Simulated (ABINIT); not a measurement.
Two runs on MgO (Fm-3m).

```
Mg O
1.0
     0.00000    2.09700    2.09700
     2.09700    0.00000    2.09700
     2.09700    2.09700    0.00000
Mg O
1 1
Direct
  0.00000 0.00000 0.00000
  0.50000 0.50000 0.50000
```

The cell and positions are those that the Materials Project relaxed with its own functionals (PBE, PBE+U or r2SCAN), kept fixed.

The first (ABINIT, G0W0 on PBEsol, norm-conserving files, 6×6×6 mesh, 96 bands, screening to 244.9 eV, Godby-Needs plasmon pole) moved the gap on the mesh from 4.79 eV to 7.32 eV.

Q: What gap does the second give (ABINIT, evGW0 on PBEsol, norm-conserving files, 6×6×6 mesh, 96 bands, screening to 244.9 eV, Godby-Needs plasmon pole, carried to self-consistency)?

7.71 eV, that is +0.39 eV from the first. Updating the levels in G widens the gap a little.

Measured cost of this study's runs, whether or not they are used above (ABINIT, PBEsol, MgO, 2 atoms, cutoff 38 Ha), all on 4 MPI ranks of Arm Neoverse V1, shared host:

| run | k-mesh | bands | screening cutoff | frequencies | runs | wall time |
| --- | --- | --- | --- | --- | --- | --- |
| SCF | 8×8×8 | – | – | – | 1 | 5 s |
| states at fixed density | 6×6×6 | 104 | – | – | 1 | 12 s |
| screening | 6×6×6 | 96 | 9 Ha | plasmon pole | 1 | 74 s |
| G0W0 self-energy | 6×6×6 | 96 | 9 Ha | plasmon pole | 1 | 15 s |
| evGW0 self-energy, one cycle | 6×6×6 | 96 | 9 Ha | plasmon pole | 3 | 12 min each |

Each time is that of one step. Some steps read the files of earlier runs, which need not all be listed here.

[Paths, hosts, dates, memory and timing lines, banners, echoed tables and standing remarks are left out of the program output.]

[Logs are printed without paths, hosts, clocks, repeated set-up lines and the standing remarks that a program may print on its own settings, such as how far it seeks lower states.]

[Runs of the session that timed out or met a known fault of the program may be left out.]

[Hosts, paths, dates, database ids (printed as entryN), source tags and the programs' standing remarks are cut or masked in the printed files.]

[G0W0 gaps are taken among the corrected bands and points alone; a level outside them can change the order at an edge.]

[Where the unnamed code stands beside ABINIT at settings called matched, ABINIT's density can come from a denser mesh and the files from another edition; pairs whose starting gaps differed by over 0.03 eV were left out, so agreement reads better than it is.]
